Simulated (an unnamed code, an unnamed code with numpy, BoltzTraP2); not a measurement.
**What limits the mobility in BP**

Estimate the carrier mobilities of BP from masses, dielectric constants, phonons and deformation potentials.

Calculated with the unnamed code; DFT LDA, scalar-relativistic, plane waves, PAW.

**Measured values to reproduce.**

“Boron phosphide under pressure: in situ study by Raman scattering and X-ray diffraction” (2015, arxiv:1505.05714) reports for BP, zinc blende, by Raman scattering, 514.5 nm, backscattering (synthetic BP; powder or crystal not specified, 300 K): Raman mode (TO at Gamma (T2), ambient spectrum) 794 cm⁻¹ [very weak band; the pressure fit in the same paper quotes about 797 cm-1].

## Step 1: The starting structure

The structure is cubic, space group F-43m (No. 216). The conventional cell has a = 4.538 Å, b = 4.538 Å, c = 4.538 Å, α = 90.00°, β = 90.00°, γ = 90.00°. B has 4 P at 1.97 Å nearest. P has 4 B at 1.97 Å nearest. Farther neighbours are not listed.

## Step 2: The cell as tabulated

The cell keeps its given size, so that the results do not carry the functional's error in volume. Symmetry or small forces leave the ions in place.

input.yaml reads:

```yaml
crystal:
  lattice:
    - [0.0, 2.269, 2.269]
    - [2.269, 0.0, 2.269]
    - [2.269, 2.269, 0.0]
  atoms:
    - { symbol: B, position: [0.0, 0.0, 0.0] }
    - { symbol: P, position: [0.75, 0.75, 0.75] }
kpoints:
  mp_grid: { grid: [10, 10, 10] }
hamiltonian:
  xc: lda
scf:
  occupations: { method: gaussian, width: 0.02 }
output:
  forces: true
  stress: true
  eigenvalues: true
  populations: true
  write_density: true
  write_potential: true
  elf: true
  volumetric_format: npy
```

Run with:

```sh
> dft run input.yaml --threads 2 --pin off --max-ram 5120MiB --backend cpu --events-out ev --progress --plain --runs-dir out
```

Numbers of over 12 decimals in the logs are rounded to 6 here.

The log of the run:

```text
Engine: dft, aarch64-unknown-linux-gnu
Pseudopotentials: kind: paw
Pseudopotential: B, paw, valence charge 3, recommended cutoff 420 eV (normal), B.paw
Pseudopotential: P, paw, valence charge 5, recommended cutoff 420 eV (normal), P.paw
Functional definition: SPW92
  exchange = slater_x
  correlation = pw_c
Crystal: 2 atoms, lattice volume = 23.363 Å³
Basis set: ecut = 420 eV, 459 PW (Γ)
[...]
k-point 1: bands = ["-6.1602", "7.7645", "8.7624", "8.7624", "12.8361", "12.8361", "12.8540", "16.9163"]
  k-point 2: bands = ["-5.6275", "5.4335", "8.2064", "8.2064", "13.0503", "13.5479", "13.5479", "18.0341"]
  k-point 46: bands = ["-1.2641", "1.0461", "3.5165", "3.6783", "13.5905", "14.3669", "17.2449", "17.6257"]
--- Löwdin populations: 2 sites ---
  site symbol       q [e]
     0      B      3.6820
     1      P      4.2570
  spilling = 0.007613 (of n_electrons = 8.000000)
[key lines of the parts left out:]
SCF converged after 6 iterations
Free energy (F): -876.625534 eV
Fermi energy:    9.648945 eV
P = ⅓ Tr σ = -5.2263 GPa (-52.263 kbar)
```

It took 1.1 s on 2 threads of Arm Neoverse V1, shared host; peak memory 0.27 GiB; 2 s of CPU time.

Numbers from this step:

```
free energy                         : -876.6255 eV
pressure                            : -5.226 GPa
energy per atom                     : -438.3128 eV
volume per atom                     : 11.68 Å³
VBM k                               : 0, 0, 0
CBM k                               : 0, 0.4, 0.4
gap on the ground-state mesh        : 1.187 eV
direct gap on the ground-state mesh : 3.376 eV
```

At this level the gap is 1.19 eV on the k-mesh of the self-consistent run, which can miss the band edges.

## Step 3: Effective masses

Central differences along 13 directions give the curvature at each extremum. Two step lengths are used, which the caption names.

input.yaml, the sections that differ from step 2:

```yaml
scf:
  occupations: { method: gaussian, width: 0.01 }
  n_extra_bands: 8
output:
  eigenvalues: true
  eigenstates:
    kpoints:
      - [0.0, 0.41258618, 0.41258618]
      - [0.0, 0.415475161, 0.415475161]
      - [0.002888981, 0.41258618, 0.415475161]
      - [0.002888981, 0.415475161, 0.41258618]
      - [0.002042818, 0.414628998, 0.416671815]
      - [-0.002042818, 0.414628998, 0.41258618]
      - [0.002042818, 0.416671815, 0.414628998]
      - [-0.002042818, 0.41258618, 0.414628998]
      [... 98 more points cut here ...]
checkpoint:
  read: start.run
  write: ck
  compress: false
  write_wavefunctions: false
  write_every: 100000
# crystal, kpoints, hamiltonian: as in step 2
```

The log of the run:

```text
[...]
Crystal: 2 atoms, lattice volume = 23.363 Å³
Basis set: ecut = 420 eV, 459 PW (Γ)
Bands: 12, of which v1, the nominal top of the filled ones, is band 4 counted from 1 (3 counted from 0)
Symmetry: 24 space group operations
[...]
k-points: 47 of 1000 (time reversal used)
[...]
Fermi energy:    9.649030 eV
[...]
--- Band table (eV; the first three rows and the last of 47) ---
  k-point 0: bands = [-6.3400, 9.0554, 9.0554, 9.0554, 12.4317, 12.4317, 12.4317, 16.4057, ... 4 higher]
  k-point 1: bands = [-6.1602, 7.7645, 8.7624, 8.7624, 12.8361, 12.8361, 12.8540, 16.9163, ... 4 higher]
  k-point 2: bands = [-5.6275, 5.4335, 8.2064, 8.2064, 13.0503, 13.5479, 13.5479, 18.0341, ... 4 higher]
  k-point 46: bands = [-1.2641, 1.0461, 3.5165, 3.6783, 13.5905, 14.3669, 17.2449, 17.6257, ... 4 higher]
[key lines of the parts left out:]
SCF converged after 3 iterations
Free energy (F): -876.625534 eV
```

Run time: 2.1 s. Hardware: 2 threads; peak memory 0.26 GiB.

Numbers from this step:

| Property | Result |
| --- | --- |
| gap | 1.183 eV |
| least direct gap at the extrema | 3.376 eV |

Principal masses from central differences at 0.008 and 0.03 1/Å; none where several bands meet, where no mass tensor could be fitted or where the gap at the point is too small for a parabola. Band extrema:

```
      band     point  k1      k2      k3  valleys in the zone  degeneracy  E - E_VBM (eV)  direct gap there (eV)  m1 (m_e)  m2 (m_e)  m3 (m_e)  DOS mass of one valley (m_e)  conductivity mass (m_e)  non-parabolicity (1/eV)
conduction  Γ-X 0.83   0  0.4126  0.4126                    6           1           1.183                  5.115     0.225     0.225      1.23                         0.396                    0.309                        -
   valence         Γ   0       0       0                    1           3               0                  3.376         -         -         -                             -                        -                        -
```

The refined gap is 1.183 eV, 4 meV under the value on the ground-state mesh, which misses an extremum. The valence top is threefold here, which spin–orbit coupling would split.

## Step 4: Deformation potentials

Levels of different cells share no zero. Differences between bands need none; single edges are taken against the potential at the nuclei.

This step: DFT LDA, scalar-relativistic, plane waves, PAW (unnamed code with numpy post-processing).

Numbers from this step:

```yaml
bulk_modulus: 155.8 GPa
conduction_volume_potential: 2.936 eV, from the electrostatic potential at the nuclei
valence_volume_potential: 1.728 eV, from the electrostatic potential at the nuclei
c11: 333.6 GPa
c12: 66.9 GPa
c44: 183.2 GPa
shear_deformation_potential_b: -3.246 eV (Bir-Pikus, valence band at Γ)
shear_deformation_potential_d: -4.641 eV (Bir-Pikus, valence band at Γ)
u_of_the_delta_valleys: 12.84 eV, Herring-Vogt Xi_u of that conduction valley
volume_deformation_potential_of_the_gap: 1.208 eV, dE_gap/dlnV
pressure_coefficient_of_the_gap: -7.8 meV/GPa
```

Central differences at +-0.005; hydro per unit volume strain; trig: xy = yz = xz; mean over a degenerate set; potential at the nuclei: smooth potential under a Gaussian of 0.2 Å, mean over atoms; neither reference gives absolute potentials. Deformation, by row:

```
strain        band     point  kx (Å⁻¹)  ky (Å⁻¹)  kz (Å⁻¹)  dE/d(strain), from the electrostatic potential at the nuclei (eV)  the same from the deepest semicore band (eV)  lowest branch less the mean (eV)  highest branch less the mean (eV)
 hydro  conduction  Γ-X 0.83     1.143         0         0                                                              2.936                                             -                                 -                                  -
 hydro     valence         Γ         0         0         0                                                              1.728                                             -                                 0                                  0
    zz  conduction  Γ-X 0.83     1.143         0         0                                                             -1.333                                             -                                 -                                  -
    zz  conduction  Γ-X 0.83         0         0     1.143                                                               11.5                                             -                                 -                                  -
    zz     valence         Γ         0         0         0                                                              1.736                                             -                            -6.492                              3.246
  trig  conduction  Γ-X 0.83     1.143         0         0                                                              0.057                                             -                                 -                                  -
  trig     valence         Γ         0         0         0                                                              0.001                                             -                            -16.08                              8.039
```

One per cent more volume, by uniform scaling, moves the gap of 1.18 eV by +12 meV.

## Step 5: Linear response at Γ

The response to fields and displacements at Γ gives ε∞, the Born charges and the optical modes.

This step: DFT LDA, scalar-relativistic, plane waves, PAW (unnamed code).

input.yaml, the sections that differ from step 3:

```yaml
scf:
  occupations: { method: fixed }
output:
  eigenvalues: true
phonons:
  method: dfpt
  dielectric: true
  rigid_motions: translations
# crystal, kpoints, hamiltonian: as in step 3
# checkpoint: removed
```

The log of the run:

```text
[...]
Crystal: 2 atoms, lattice volume = 23.363 Å³
Basis set: ecut = 420 eV, 459 PW (Γ), exchange–correlation on 48×48×48 points (8 copies of the dense FFT grid, shifted against one another)
Bands: 8, of which v1, the nominal top of the filled ones, is band 4 counted from 1 (3 counted from 0)
[... 1 set-up line as in the run before ...]
k-points: 171 of 1000 (irreducible under 4 space group operations, time reversal used)
[...]
optical modes at Γ + LO–TO along q̂ = [1.0000, 0.0000, 0.0000]:
      ω (cm⁻¹)  modes    IR ((D/Å)²/amu)
[...]
optical modes at Γ + LO–TO along q̂ = [0.0000, 1.0000, 0.0000]:
      ω (cm⁻¹)  modes    IR ((D/Å)²/amu)
        794.88      2             1.6650
        800.06      1             0.8325
  optical modes at Γ + LO–TO along q̂ = [0.0000, 0.0000, 1.0000]:
      ω (cm⁻¹)  modes    IR ((D/Å)²/amu)
        794.88      2             1.6650
        800.06      1             0.8325
[key lines of the parts left out:]
SCF converged after 7 iterations
Free energy (F): -876.625534 eV
Fermi energy:    9.055412 eV
```

The job ended after 14 s (2 threads; peak memory 0.43 GiB).

Numbers from this step:

```yaml
gamma_frequencies: 0, 0, 0, 794.9, 794.9, 794.9 cm⁻¹ (negative: imaginary), no LO-TO term
point_group: -43m
```

ε∞:

```
9.20 0.00 0.00
0.00 9.20 0.00
0.00 0.00 9.20
```

ε₀ (ions relaxed, fixed cell):

```
9.32 0.00 0.00
0.00 9.32 0.00
0.00 0.00 9.32
```

Born charge (rows field, columns displacement) (e), principal values of the symmetric part by kind of site:

```
atom  atoms with these values      low   middle     high     mean
  B1                        1  -0.5377  -0.5377  -0.5377  -0.5377
  P2                        1   0.5377   0.5377   0.5377   0.5377
```

In full for P2:

```
0.5377 0.0000 0.0000
0.0000 0.5377 0.0000
0.0000 0.0000 0.5377
```

Transverse modes. Infrared lines, with heights relative to the strongest:

```
position (cm⁻¹)  label  IR intensity ((D/A)^2/amu), degenerate modes summed, relative
            795     T2                                                            100
```

No LO-TO term; unit eigenvectors of the mass-weighted matrix. The modes at Γ (shares of kinetic energy by element, %):

```
mode  frequency (cm⁻¹)  symmetry  B %  P %
   1               0.0        T2   26   74
   2               0.0        T2   26   74
   3               0.0        T2   26   74
   4             794.9        T2   74   26
   5             794.9        T2   74   26
   6             794.9        T2   74   26
```

Displacements in mode 5 (794.9 cm⁻¹), the largest set to 1:
```
B1   0.00  1.00  0.00
P2   0.00 -0.35  0.00
```

The ions add only 0.12 to the dielectric constant, as the Born charges are small.

## Step 6: Polaron and mobility models

The masses and dielectric data now enter closed formulas: Feynman's polaron for polar coupling, and, with the potentials and the stiffness, relaxation times for acoustic, polar and impurity scattering.

This step: DFT LDA, scalar-relativistic, plane waves, PAW (unnamed code with numpy post-processing).

This step gave:

```
electron hydrogenic level          : 48.4 meV, effective-mass donor or acceptor, conductivity mass and static constant
electron bohr radius               : 16 Å
hole hydrogenic level              : 53.2 meV, effective-mass donor or acceptor, conductivity mass and static constant
hole bohr radius                   : 14.5 Å
Fröhlich estimate of the gap shift : -2.2 meV, zero-point, weak-coupling estimate
Wannier exciton binding            : 26, 25.3 meV, with eps_inf and with eps_static
```

Parabolic valleys; elastic rates added, polar scattering with in-scattering (Rode's ladder). Holes at 300 K, model:

```
n = N_ionised (cm^-3)  mobility (cm²/Vs)  |S| (uV/K)  conductivity (S/cm)  power factor (uW/cm K²)
              1.00e15              24300        1067                  3.9                     4.44
              1.00e16              12300         894                 19.7                     15.7
              1.00e17               3420         728                 54.7                       29
              1.00e18                826         562                  132                     41.8
              1.00e19                283         359                  453                     58.3
              1.00e20                162         147                 2600                     56.2
```

Isotropic Froehlich model, one effective LO mode; binding, v, w, mass and radius near 0 K, while the mobility takes v and w at 300 K. Polarons, by row:

```
 carrier  Froehlich alpha  alpha hw (meV)  Feynman binding energy (meV)     v     w  model mass v²/w² (band masses)  radius (Å)  Hellwarth mobility at 300 K (cm²/Vs)
electron           0.0103            1.03                          1.03  2.95  2.95                               1         250                                 27600
    hole           0.0117            1.16                          1.16  2.95  2.95                               1         208                                 22200
```

300 K, model. The mobility, hole, mobility by carriers:

```
carriers (cm^-3)  mobility, hole, mobility (cm²/Vs)
          1.0e15                              24300
          1.0e16                              12300
          1.0e17                               3420
          1.0e18                                826
          1.0e19                                283
          1.0e20                                162
```

Models at n = N_ionised = 1e16 cm^-3; no intervalley or optical deformation scattering. Electron mobility, Hellwarth polaron against temperature:

```
temperature (K)  electron mobility, Hellwarth polaron (cm²/Vs)
            100                                          2.2e7
            150                                          7.0e5
            200                                          1.3e5
            300                                          27600
            400                                          13000
            500                                           8410
            700                                           5110
```

Models at n = N_ionised = 1e16 cm^-3; no intervalley or optical deformation scattering. Table of hole mobility by temperature; values in cm²/Vs:

```
temperature (K)  Hellwarth polaron  acoustic  polar optical  impurity  total
            100              1.8e7     3.2e5          1.6e8     10800   9930
            150              5.6e5     1.8e5          3.7e6     17300  13600
            200              1.1e5     1.2e5          5.4e5     24400  14900
            300              22200     62500          74000     40100  12300
            400              10500     40600          25300     57500   8600
            500               6770     29000          12800     76200   6120
            700               4110     17500           5740     1.2e5   3650
```

Formulas: α = (e²/4πε₀ħ)(1/ε∞ − 1/ε₀)√(m/2ħω) with the density-of-states mass of one valley; Feynman's variational v and w at temperature (Ōsaka), with Hellwarth's mobility on the conductivity mass; acoustic rate ∝ D² kT g(E)/C; Brooks–Herring impurities; elastic rates added at each energy, and the polar term solved with its in-scattering on Rode's ladder of energies E ± ħω; hydrogenic level 13.6 eV · m/ε₀² on the conductivity mass. The relaxation-time rows were computed again from the same inputs, since a first pass had left out the in-scattering and read low.

The models took:

| Item | Value |
| --- | --- |
| masses from | DFT LDA, scalar-relativistic, plane waves, PAW  |
| coupling from | DFT LDA, scalar-relativistic, plane waves, PAW  |
| high-frequency dielectric tensor | 9.197  |
| static dielectric tensor | 9.317  |
| LO energy | 99.19 meV, effective (Hellwarth-Biaggio B) |
| longitudinal modulus | 373.4 GPa |
| potential reference | electrostatic potential at the nuclei  |
| electron DOS mass | 0.396 m_e, one valley and band |
| electron conductivity mass | 0.309 m_e |
| electron valleys or bands | 6  |
| hole DOS mass | 0.505 m_e, one valley and band |
| hole conductivity mass | 0.34 m_e |
| hole valleys or bands | 3  |
| hole deformation potential | 1.73 eV (0.5 at least) |

## Step 7: What came out

```
electron polaron                       : α = 0.0103, binding 1.03 meV, Hellwarth mobility (polar modes) 27600 cm²/Vs at 300 K
hole polaron                           : α = 0.0117, binding 1.16 meV, Hellwarth mobility (polar modes) 22200 cm²/Vs at 300 K
hole mobility, model, 300 K, 1e17 cm⁻³ : 3420 cm²/Vs
electron hydrogenic level              : 48.4 meV, effective-mass donor or acceptor, conductivity mass and static constant
electron bohr radius                   : 16 Å
hole hydrogenic level                  : 53.2 meV, effective-mass donor or acceptor, conductivity mass and static constant
hole bohr radius                       : 14.5 Å
Fröhlich estimate of the gap shift     : -2.2 meV, zero-point, weak-coupling estimate
Wannier exciton binding                : 26, 25.3 meV, with eps_inf and with eps_static
```

The relaxation-time mobilities include in-scattering, computed again from the inputs after a first pass without it. Both carriers couple weakly to the polar modes (α under 1), and a band picture holds. No relaxation-time mobility is given for the electron: the model takes no shear part into its acoustic potential for this edge. Two models stand side by side: the polaron model dresses the carrier and counts polar modes alone, while the relaxation-time model keeps the bare mass and adds acoustic and impurity scattering, so their mobilities need not agree. Hellwarth's formula also reads low where kT is well under the phonon energy, by about 3kT/2ħω. For holes at 300 K and 1e16 cm⁻³ the impurity scattering limits the model's mobility. These are closed-form models on parabolic, isotropic bands, good for trends. They leave out intervalley, optical deformation and piezoelectric scattering, so where polar coupling is weak the mobilities can be several times too high, for holes up to ten times. Semilocal functionals usually give gaps that are too small, and light masses that are too light along with them. The cell is held at the given size, where this functional leaves a pressure of -5.2 GPa; gaps, masses and elastic constants belong to that cell. Without spin–orbit coupling the valence top is threefold; the coupling would split off one band and change the heavy-hole masses.

Computed beside measured:

| quantity | measured | LDA |
| --- | --- | --- |
| Raman mode, TO at Gamma (T2), ambient … (cm⁻¹) | 794 | 795 (+0.1 %) |

Measured values from arxiv:1505.05714 (2015).

How well it matches: The Raman mode is off by +0.1 %: good agreement. The grades are ours: good and fair within 3 and 7 % for the Raman mode. For Raman mode the calculation has a static lattice, without zero-point motion or thermal motion (measured at up to 300 K).

[Launcher and loader lines and one remark on files are left out of these logs.]

[Logs are printed without paths, hosts, clocks, repeated set-up lines and the standing remarks that a program may print on its own settings, such as how far it seeks lower states.]

[Hosts, paths, dates, database ids (printed as entryN), source tags and the programs' standing remarks are cut or masked in the printed files.]
